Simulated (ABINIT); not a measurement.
# A GW chain in ABINIT: CdSe (F-43m), part 2 of 3

Aim: the G0W0 gap of CdSe (F-43m) on PBE with spin-orbit coupling, step by step.

ABINIT 10.8.3; PBE and many-body steps on it, plane waves. Known limits of the many-body steps: not at the basis limit; mesh may overstate the screening; screening head approximate; coarse k mesh.

So far. Step 2 (Ground state): The gap is direct, at Γ.

### 3. Bands along the symmetry lines

Level of this step: DFT, PBE with spin-orbit coupling, plane waves, norm-conserving pseudopotentials (ABINIT).

Levels along a band path, at the cheap level, show where the edges lie and whether the meshes to come will hold them.

run.abi

```
acell 3*1.0 Angstrom
rprim 
  -0.000000000000 3.025000000000 3.025000000000
  3.025000000000 0.000000000000 3.025000000000
  3.025000000000 3.025000000000 -0.000000000000
ntypat 2
znucl 48 34
natom 2
typat 1 2
xred 
  0.000000000000 0.000000000000 0.000000000000
  0.750000000000 0.750000000000 0.750000000000
pp_dirpath "pseudos"
pseudos "Cd.upf, Se.upf"
ecut 48
nspinor 2
iscf -2
irdden 1
kptopt 0
nkpt 26
kpt 
  0.00000000 0.00000000 0.00000000
  -0.12500000 -0.12500000 0.00000000
  -0.25000000 -0.25000000 0.00000000
  -0.37500000 -0.37500000 0.00000000
  -0.50000000 -0.50000000 0.00000000
  -0.46875000 -0.46875000 0.06250000
  -0.43750000 -0.43750000 0.12500000
  -0.40625000 -0.40625000 0.18750000
  -0.37500000 -0.37500000 0.25000000
  -0.37500000 0.00000000 0.37500000
  -0.28125000 0.00000000 0.28125000
  -0.18750000 0.00000000 0.18750000
  -0.09375000 0.00000000 0.09375000
  0.00000000 0.00000000 0.00000000
  0.00000000 0.00000000 0.12500000
  0.00000000 0.00000000 0.25000000
  0.00000000 0.00000000 0.37500000
  -0.00000000 -0.00000000 0.50000000
  -0.12500000 -0.06250000 0.43750000
  -0.25000000 -0.12500000 0.37500000
  -0.37500000 -0.18750000 0.31250000
  -0.50000000 -0.25000000 0.25000000
  -0.50000000 -0.31250000 0.18750000
  -0.50000000 -0.37500000 0.12500000
  -0.50000000 -0.43750000 0.06250000
  -0.50000000 -0.50000000 0.00000000
istwfk *1
nband 60
nbdbuf 6
tolwfr 1e-08
nstep 40
prtwf 0
prtvol 0
indata_prefix "in"
outdata_prefix "out"
tmpdata_prefix "tmp"
```

On the command line:

```sh
OMP_NUM_THREADS=1 mpirun -n 8 abinit run.abi > log
```

Numbers of over 12 decimals in the logs are rounded to 6 here.

Log:

```text
.Version 10.8.3 of ABINIT. v10.8.2 released Aug 2026.

 Symmetries : space group F-4 3 m (#216); Bravais cF (face-center cubic)
[... echo of the input left out ...]
== DATASET  1 ==================================================================
-   mpi_nproc: 8, omp_nthreads: 1 (-1 if OMP is not activated)

--- !DatasetInfo
iteration_state: {dtset: 1, }
dimensions: {natom: 2, nkpt: 26, mband: 60, nsppol: 1, nspinor: 2, nspden: 1, mpw: 5961, }
cutoff_energies: {ecut:  48.0, pawecutdg:  -1.0, }
electrons: {nelect:   4.40000000E+01, charge:   0.00000000E+00, occopt:   1.00000000E+00, tsmear:   1.00000000E-02, }

 Real(R)+Recip(G) space primitive vectors, cartesian coordinates (Bohr,Bohr^-1):
 R(1)=  0.0000000  5.7164215  5.7164215  G(1)= -0.0874673  0.0874673  0.0874673
 R(2)=  5.7164215  0.0000000  5.7164215  G(2)=  0.0874673 -0.0874673  0.0874673
 R(3)=  5.7164215  5.7164215  0.0000000  G(3)=  0.0874673  0.0874673 -0.0874673
 Unit cell volume ucvol=  3.7359644E+02 bohr^3
 Angles (23,13,12)=  6.00000000E+01  6.00000000E+01  6.00000000E+01 degrees

 getcut: wavevector=  0.0000  0.0000  0.0000  ngfft=  54  54  54
         ecut(hartree)=     48.000   => boxcut(ratio)=   2.14248

--- Pseudopotential description ------------------------------------------------
- Cd Generated using ONCVPSP code by D. R. Hamann
- 48.00000  20.00000  180506                  znucl, zion, pspdat
12 -101130 2 -1 1368                          pspcod,pspxc,lmax,lloc,mmax
     nproj     2     4     3     0
     spin-orbit psp
        nprojso     4     4     0
  pspatm : epsatm=   19.69138377
         --- l  ekb(1:nproj) -->
             0    1.510089   19.507203
             1   10.220045    1.188432    0.002515    0.000023
             2    0.803919    0.094593    0.001041
  spin-orbit 1    0.533557   -0.383785    0.029453   -0.000471
  spin-orbit 2    0.059854   -0.007939    0.006429   -0.000190
 pspatm: atomic psp has been read  and splines computed

- Se Generated using ONCVPSP code by D. R. Hamann
- 34.00000  24.00000  180506                  znucl, zion, pspdat
12 -101130 2 -1 1214                          pspcod,pspxc,lmax,lloc,mmax
     nproj     2     2     2     0
     spin-orbit psp
        nprojso     4     3     0
  pspatm : epsatm=   25.40007005
         --- l  ekb(1:nproj) -->
             0   -2.824384    3.559754
             1   -7.178139   -2.429724
[...]
spin-orbit 1    0.229742    0.110085   -0.000668   -0.000080
  spin-orbit 2    0.019957    0.015212   -0.000061
 pspatm: atomic psp has been read  and splines computed

--------------------------------------------------------------------------------

================================================================================
 prteigrs : about to open file out_EIG
 Non-SCF case, kpt    1 (  0.00000  0.00000  0.00000), residuals and eigenvalues=
[...]
Non-SCF case, kpt    2 ( -0.12500 -0.12500  0.00000), residuals and eigenvalues=
[...]
1.01E-05  5.20E-05  4.43E-05  3.08E-04
[...]
Non-SCF case, kpt    3 ( -0.25000 -0.25000  0.00000), residuals and eigenvalues=
[...]
Non-SCF case, kpt   25 ( -0.50000 -0.43750  0.06250), residuals and eigenvalues=
[...]
Non-SCF case, kpt   26 ( -0.50000 -0.50000  0.00000), residuals and eigenvalues=
[...]
5.2337E-01  5.2337E-01  5.6359E-01  5.6359E-01  5.6764E-01  5.6764E-01
  6.4028E-01  6.4028E-01  6.7858E-01  6.7956E-01  6.8052E-01  6.8667E-01

--- !ResultsGS
iteration_state: {dtset: 1, }
comment   : Summary of ground state results
lattice_vectors:
- [ -0.0000000,   5.7164215,   5.7164215, ]
- [  5.7164215,   0.0000000,   5.7164215, ]
- [  5.7164215,   5.7164215,  -0.0000000, ]
lattice_lengths: [   8.08424,    8.08424,    8.08424, ]
lattice_angles: [ 60.000,  60.000,  60.000, ] # degrees, (23, 13, 12)
lattice_volume:   3.7359644E+02
convergence: {deltae:  0.000E+00, res2:  0.000E+00, residm:  9.953E-09, diffor:  0.000E+00, }
etotal    :  -5.13404205E+02
entropy   :   0.00000000E+00
fermie    :   1.91396361E-01
cartesian_stress_tensor: null
pressure_GPa: null
xred      :
- [  0.0000E+00,   0.0000E+00,   0.0000E+00, Cd]
- [  7.5000E-01,   7.5000E-01,   7.5000E-01, Se]
cartesian_forces: null
force_length_stats: {min: null, max: null, mean: null, }

 Integrated electronic density in atomic spheres:
 ------------------------------------------------
 Atom  Sphere_radius  Integrated_density
[...]
================================================================================

 ----iterations are completed or convergence reached----

 Mean square residual over all n,k,spin=   49.505E-10; max=  99.532E-10
 reduced coordinates (array xred) for    2 atoms
       0.000000000000      0.000000000000      0.000000000000
       0.750000000000      0.750000000000      0.750000000000

 cartesian coordinates (angstrom) at end:
[...]
length scales=  1.889726125908  1.889726125908  1.889726125908 bohr
              =  1.000000000000  1.000000000000  1.000000000000 angstroms
 prteigrs : about to open file out_EIG
 Eigenvalues (hartree) for nkpt=  26  k points:
 kpt#   1, nband= 60, wtk=  1.00000, kpt=  0.0000  0.0000  0.0000 (reduced coord)
[...]
kpt#   2, nband= 60, wtk=  1.00000, kpt= -0.1250 -0.1250  0.0000 (reduced coord)
[...]
kpt#   3, nband= 60, wtk=  1.00000, kpt= -0.2500 -0.2500  0.0000 (reduced coord)
[...]
kpt#  25, nband= 60, wtk=  1.00000, kpt= -0.5000 -0.4375  0.0625 (reduced coord)
[...]
0.67074    0.67492    0.67547    0.67634
 kpt#  26, nband= 60, wtk=  1.00000, kpt= -0.5000 -0.5000  0.0000 (reduced coord)
[...]
0.11437    0.11437    0.11899    0.11899    0.30085    0.30085    0.32556    0.32556
   0.52337    0.52337    0.56359    0.56359    0.56764    0.56764    0.64028    0.64028
   0.67858    0.67956    0.68052    0.68667

== END DATASET(S) ==============================================================
================================================================================

 -outvars: echo values of variables after computation  --------
            nband          60
             nkpt          26
          spgroup         216
 [... the other variables as echoed above ...]

 Calculation completed.
```

Wall time 86 s (8 MPI ranks of AMD EPYC 7R43, shared host); peak memory 0.99 GiB; 11 min of CPU time.

Numbers from this step:

```yaml
gap: 0.5091 eV
k_of_the_valence_top: 0, 0, 0
k_of_the_conduction_bottom: 0, 0, 0
least_direct_gap: 0.5091 eV
```

The gap is 0.509 eV, as in the run before at this level.

The electronic bands at the labelled points (eV, zero at the top of the highest filled band):

| point | band 41 | band 42 | band 43 | band 44 | band 45 | band 46 | band 47 | band 48 |
| --- | --- | --- | --- | --- | --- | --- | --- | --- |
| Γ | 0.00 | 0.00 | 0.00 | 0.00 | 0.51 | 0.51 | 5.53 | 5.53 |
| halfway | -1.26 | -1.26 | -1.11 | -1.11 | 3.21 | 3.21 | 4.07 | 4.07 |
| X | -2.10 | -2.10 | -1.97 | -1.97 | 2.98 | 2.98 | 3.65 | 3.65 |
| halfway | -2.35 | -2.31 | -1.94 | -1.93 | 3.24 | 3.27 | 4.01 | 4.06 |
| U | -2.76 | -2.69 | -1.69 | -1.68 | 3.58 | 3.58 | 5.01 | 5.12 |
| jump to K | -2.76 | -2.69 | -1.69 | -1.68 | 3.58 | 3.58 | 5.01 | 5.12 |
| halfway | -1.59 | -1.55 | -0.57 | -0.54 | 3.06 | 3.11 | 5.52 | 5.62 |
| Γ | 0.00 | 0.00 | 0.00 | 0.00 | 0.51 | 0.51 | 5.53 | 5.53 |
| halfway | -0.66 | -0.66 | -0.43 | -0.40 | 2.20 | 2.20 | 5.84 | 5.84 |
| L | -1.01 | -1.01 | -0.78 | -0.78 | 2.28 | 2.28 | 6.23 | 6.23 |
| halfway | -2.19 | -2.14 | -1.39 | -1.37 | 3.75 | 3.80 | 5.30 | 5.33 |
| W | -2.53 | -2.39 | -2.36 | -2.36 | 4.87 | 5.06 | 5.08 | 5.12 |
| halfway | -2.33 | -2.23 | -2.20 | -2.15 | 3.70 | 3.74 | 4.17 | 4.26 |
| X | -2.10 | -2.10 | -1.97 | -1.97 | 2.98 | 2.98 | 3.65 | 3.65 |

### 4. Empty states on the mesh, 4×4×4 mesh, 106 bands

The sums over transitions need many empty states on a uniform mesh; this step solves for them.

run.abi

```
acell 3*1.0 Angstrom
rprim 
  -0.000000000000 3.025000000000 3.025000000000
  3.025000000000 0.000000000000 3.025000000000
  3.025000000000 3.025000000000 -0.000000000000
ntypat 2
znucl 48 34
natom 2
typat 1 2
xred 
  0.000000000000 0.000000000000 0.000000000000
  0.750000000000 0.750000000000 0.750000000000
pp_dirpath "pseudos"
pseudos "Cd.upf, Se.upf"
ecut 48
nspinor 2
ngkpt 4 4 4
nshiftk 1
shiftk 0 0 0
kptopt 1
chksymbreak 0
iscf -2
irdden 1
istwfk *1
nband 106
nbdbuf 8
tolwfr 1e-09
nstep 60
prtvol 0
indata_prefix "in"
outdata_prefix "out"
tmpdata_prefix "tmp"
```

Log:

```text
.Version 10.8.3 of ABINIT. v10.8.2 released Aug 2026.

 Symmetries : space group F-4 3 m (#216); Bravais cF (face-center cubic)
[... echo of the input left out ...]
== DATASET  1 ==================================================================
-   mpi_nproc: 8, omp_nthreads: 1 (-1 if OMP is not activated)

--- !DatasetInfo
iteration_state: {dtset: 1, }
dimensions: {natom: 2, nkpt: 8, mband: 106, nsppol: 1, nspinor: 2, nspden: 1, mpw: 5961, }
cutoff_energies: {ecut:  48.0, pawecutdg:  -1.0, }
electrons: {nelect:   4.40000000E+01, charge:   0.00000000E+00, occopt:   1.00000000E+00, tsmear:   1.00000000E-02, }

 Real(R)+Recip(G) space primitive vectors, cartesian coordinates (Bohr,Bohr^-1):
 R(1)=  0.0000000  5.7164215  5.7164215  G(1)= -0.0874673  0.0874673  0.0874673
 R(2)=  5.7164215  0.0000000  5.7164215  G(2)=  0.0874673 -0.0874673  0.0874673
 R(3)=  5.7164215  5.7164215  0.0000000  G(3)=  0.0874673  0.0874673 -0.0874673
 Unit cell volume ucvol=  3.7359644E+02 bohr^3
 Angles (23,13,12)=  6.00000000E+01  6.00000000E+01  6.00000000E+01 degrees

 getcut: wavevector=  0.0000  0.0000  0.0000  ngfft=  54  54  54
         ecut(hartree)=     48.000   => boxcut(ratio)=   2.14248

--- Pseudopotential description ------------------------------------------------
- Cd Generated using ONCVPSP code by D. R. Hamann
- 48.00000  20.00000  180506                  znucl, zion, pspdat
12 -101130 2 -1 1368                          pspcod,pspxc,lmax,lloc,mmax
     nproj     2     4     3     0
     spin-orbit psp
        nprojso     4     4     0
  pspatm : epsatm=   19.69138377
         --- l  ekb(1:nproj) -->
             0    1.510089   19.507203
             1   10.220045    1.188432    0.002515    0.000023
             2    0.803919    0.094593    0.001041
  spin-orbit 1    0.533557   -0.383785    0.029453   -0.000471
  spin-orbit 2    0.059854   -0.007939    0.006429   -0.000190
 pspatm: atomic psp has been read  and splines computed

- Se Generated using ONCVPSP code by D. R. Hamann
- 34.00000  24.00000  180506                  znucl, zion, pspdat
12 -101130 2 -1 1214                          pspcod,pspxc,lmax,lloc,mmax
     nproj     2     2     2     0
     spin-orbit psp
        nprojso     4     3     0
  pspatm : epsatm=   25.40007005
         --- l  ekb(1:nproj) -->
             0   -2.824384    3.559754
             1   -7.178139   -2.429724
[...]
spin-orbit 1    0.229742    0.110085   -0.000668   -0.000080
  spin-orbit 2    0.019957    0.015212   -0.000061
 pspatm: atomic psp has been read  and splines computed

--------------------------------------------------------------------------------

================================================================================
 prteigrs : about to open file out_EIG
 Non-SCF case, kpt    1 (  0.00000  0.00000  0.00000), residuals and eigenvalues=
  4.51E-10  7.29E-10  2.93E-10  9.22E-10  2.11E-10  9.66E-10  1.94E-10  2.92E-10
  5.72E-10  9.41E-10  1.35E-10  5.18E-10  1.97E-10  4.94E-10  3.80E-10  6.69E-10
  1.53E-10  7.05E-10  3.36E-10  9.09E-10  2.89E-10  5.74E-10  7.30E-10  9.69E-10
[...]
5.89E-05  1.30E-04
 -7.4190E+00 -7.4190E+00 -5.3414E+00 -5.3414E+00 -5.1256E+00 -5.1256E+00
 -5.1256E+00 -5.1256E+00 -3.5499E+00 -3.5499E+00 -2.2673E+00 -2.2673E+00
 -2.0534E+00 -2.0534E+00 -2.0534E+00 -2.0534E+00 -1.5477E+00 -1.5477E+00
[...]
1.4245E+00  1.4245E+00  1.4376E+00  1.4376E+00  1.4415E+00  1.4415E+00
  1.4415E+00  1.4415E+00  1.4918E+00  1.4918E+00  1.4918E+00  1.4918E+00
  1.5321E+00  1.5326E+00  1.5333E+00  1.5342E+00
 prteigrs : prtvol=0 or 1, do not print more k-points.

--- !ResultsGS
iteration_state: {dtset: 1, }
comment   : Summary of ground state results
lattice_vectors:
- [ -0.0000000,   5.7164215,   5.7164215, ]
- [  5.7164215,   0.0000000,   5.7164215, ]
- [  5.7164215,   5.7164215,  -0.0000000, ]
lattice_lengths: [   8.08424,    8.08424,    8.08424, ]
lattice_angles: [ 60.000,  60.000,  60.000, ] # degrees, (23, 13, 12)
lattice_volume:   3.7359644E+02
convergence: {deltae:  0.000E+00, res2:  0.000E+00, residm:  9.992E-10, diffor:  0.000E+00, }
etotal    :  -5.13404205E+02
entropy   :   0.00000000E+00
fermie    :   1.91396361E-01
cartesian_stress_tensor: null
pressure_GPa: null
xred      :
- [  0.0000E+00,   0.0000E+00,   0.0000E+00, Cd]
- [  7.5000E-01,   7.5000E-01,   7.5000E-01, Se]
cartesian_forces: null
force_length_stats: {min: null, max: null, mean: null, }

 Integrated electronic density in atomic spheres:
 ------------------------------------------------
 Atom  Sphere_radius  Integrated_density
[...]
================================================================================

 ----iterations are completed or convergence reached----

 Mean square residual over all n,k,spin=   47.869E-11; max=  99.923E-11
 reduced coordinates (array xred) for    2 atoms
       0.000000000000      0.000000000000      0.000000000000
       0.750000000000      0.750000000000      0.750000000000

 cartesian coordinates (angstrom) at end:
    1      0.000000     0.000000     0.000000
    2      4.537500     4.537500     4.537500
 length scales=  1.889726125908  1.889726125908  1.889726125908 bohr
              =  1.000000000000  1.000000000000  1.000000000000 angstroms
 prteigrs : about to open file out_EIG
 Eigenvalues (hartree) for nkpt=   8  k points:
 kpt#   1, nband=106, wtk=  0.01563, kpt=  0.0000  0.0000  0.0000 (reduced coord)
[...]
1.34615    1.34615    1.42452    1.42452    1.43765    1.43765    1.44151    1.44151
   1.44151    1.44151    1.49183    1.49183    1.49183    1.49183    1.53213    1.53256
   1.53331    1.53422
 prteigrs : prtvol=0 or 1, do not print more k-points.

== END DATASET(S) ==============================================================
================================================================================

 -outvars: echo values of variables after computation  --------
            nband         106
             nkpt           8
          spgroup         216
 [... the other variables as echoed above ...]

 Calculation completed.
```

Wall time 74 s (8 MPI ranks); peak memory 0.94 GiB.

This step gave:

| Quantity | Value |
| --- | --- |
| gap | 0.5091 eV |
| k of the valence top | 0, 0, 0 |
| k of the conduction bottom | 0, 0, 0 |
| least direct gap | 0.5091 eV |
| k points computed | 8 |
| lowest point of the top converged band, above the valence top | 31.37 eV |

On this mesh the gap is 0.509 eV.

### 5. Screening, 4×4×4 mesh, 98 bands, screening to 98 eV

The RPA dielectric matrix is built and inverted for each q.

This step: RPA screening on PBE with spin-orbit coupling, plane waves, norm-conserving pseudopotentials.

run.abi, as its differences from that of step 4:

```diff
@@ -21,10 +21,11 @@
 chksymbreak 0
-iscf -2
-irdden 1
 istwfk *1
-nband 106
-nbdbuf 8
-tolwfr 1e-09
-nstep 60
-prtvol 0
+occopt 1
+irdwfk 1
+optdriver 3
+nband 98
+ecuteps 3.6
+inclvkb 0
+awtr 1
+symchi 1
 indata_prefix "in"
```

Log:

```text
.Version 10.8.3 of ABINIT. v10.8.2 released Aug 2026.

 Symmetries : space group F-4 3 m (#216); Bravais cF (face-center cubic)
[... echo of the input left out ...]
== DATASET  1 ==================================================================
-   mpi_nproc: 8, omp_nthreads: 1 (-1 if OMP is not activated)

--- !DatasetInfo
iteration_state: {dtset: 1, }
dimensions: {natom: 2, nkpt: 8, mband: 98, nsppol: 1, nspinor: 2, nspden: 1, mpw: 5961, }
cutoff_energies: {ecut:  48.0, pawecutdg:  -1.0, }
electrons: {nelect:   4.40000000E+01, charge:   0.00000000E+00, occopt:   1.00000000E+00, tsmear:   1.00000000E-02, }

 SCREENING: Calculation of the susceptibility and dielectric matrices

 Based on a program developped by R.W. Godby, V. Olevano, G. Onida, and L. Reining.
 Incorporated in ABINIT by V. Olevano, G.-M. Rignanese, and M. Torrent.
.Using double precision arithmetic ; gwpc =  8

[... cell and pseudopotentials left out ...]
--------------------------------------------------------------------------------

 ==== K-mesh for the wavefunctions ====
 Number of points in the irreducible wedge :     8
[... list of points left out ...]
 Together with 24 symmetry operations and time-reversal symmetry
 yields    64 points in the full Brillouin Zone.

 ==== Q-mesh for the screening function ====
 Number of points in the irreducible wedge :     8
[... list of points left out ...]
 Together with 24 symmetry operations and time-reversal symmetry
 yields    64 points in the full Brillouin Zone.

 setmesh: FFT mesh size selected  =    32x   32x   32
          total number of points  =        32768

 vcoul_init : cutoff-mode = AUXILIARY_FUNCTION
 q-points for optical limit:   1
     1)      0.000010    0.000020    0.000030

- screening: taking advantage of time-reversal symmetry
- Maximum band index for partially occupied states nbvw = 44
- Remaining bands to be divided among processors   nbcw = 54
- Number of bands treated by each node ~6

 Number of electrons calculated from density =   44.0000; Expected =   44.0000
 average of density, n =  0.117774
 r_s =    1.2656
 omega_plasma =   33.1040 [eV]

 calculating chi0 at frequencies [eV] :
  1    0.000000E+00    0.000000E+00
  2    0.000000E+00    3.310401E+01

--------------------------------------------------------------------------------
  q-point number  1        q = ( 0.000000, 0.000000, 0.000000) [r.l.u.]
--------------------------------------------------------------------------------
[... chi0 elements left out ...]
 For q-point:  0.000010 0.000020 0.000030
  dielectric constant =  60.1122
  dielectric constant without local fields =  62.3613

  Average fulfillment of the sum rule on Im[epsilon] for q-point    1 :     20.14  [%]
[... wings left out ...]
  q-point number  2        q = ( 0.250000, 0.000000, 0.000000) [r.l.u.]
--------------------------------------------------------------------------------
[... chi0 elements left out ...]
  Average fulfillment of the sum rule on Im[epsilon] for q-point    2 :     29.53  [%]

 [... 6 further q-points ...]
```

The job ended after 93 s (8 MPI ranks; peak memory 4.5 GiB).

This step gave:

* ε∞ with local fields, on this mesh, along the program's q direction: 60.11
* the same without local fields: 62.36
* plasma frequency: 33.10 eV
* plane waves in the screening matrix: 113

Local fields lower ε∞ by 4 %.

[end of part 2 of 3]

[Paths, hosts, dates, memory and timing lines, banners, echoed tables and standing remarks are left out of the program output.]

[Logs are printed without paths, hosts, clocks, repeated set-up lines and the standing remarks that a program may print on its own settings, such as how far it seeks lower states.]

[Runs of the session that timed out or met a known fault of the program may be left out.]

[Hosts, paths, dates, database ids (printed as entryN), source tags and the programs' standing remarks are cut or masked in the printed files.]

[G0W0 gaps are taken among the corrected bands and points alone; a level outside them can change the order at an edge.]

[Where the unnamed code stands beside ABINIT at settings called matched, ABINIT's density can come from a denser mesh and the files from another edition; pairs whose starting gaps differed by over 0.03 eV were left out, so agreement reads better than it is.]
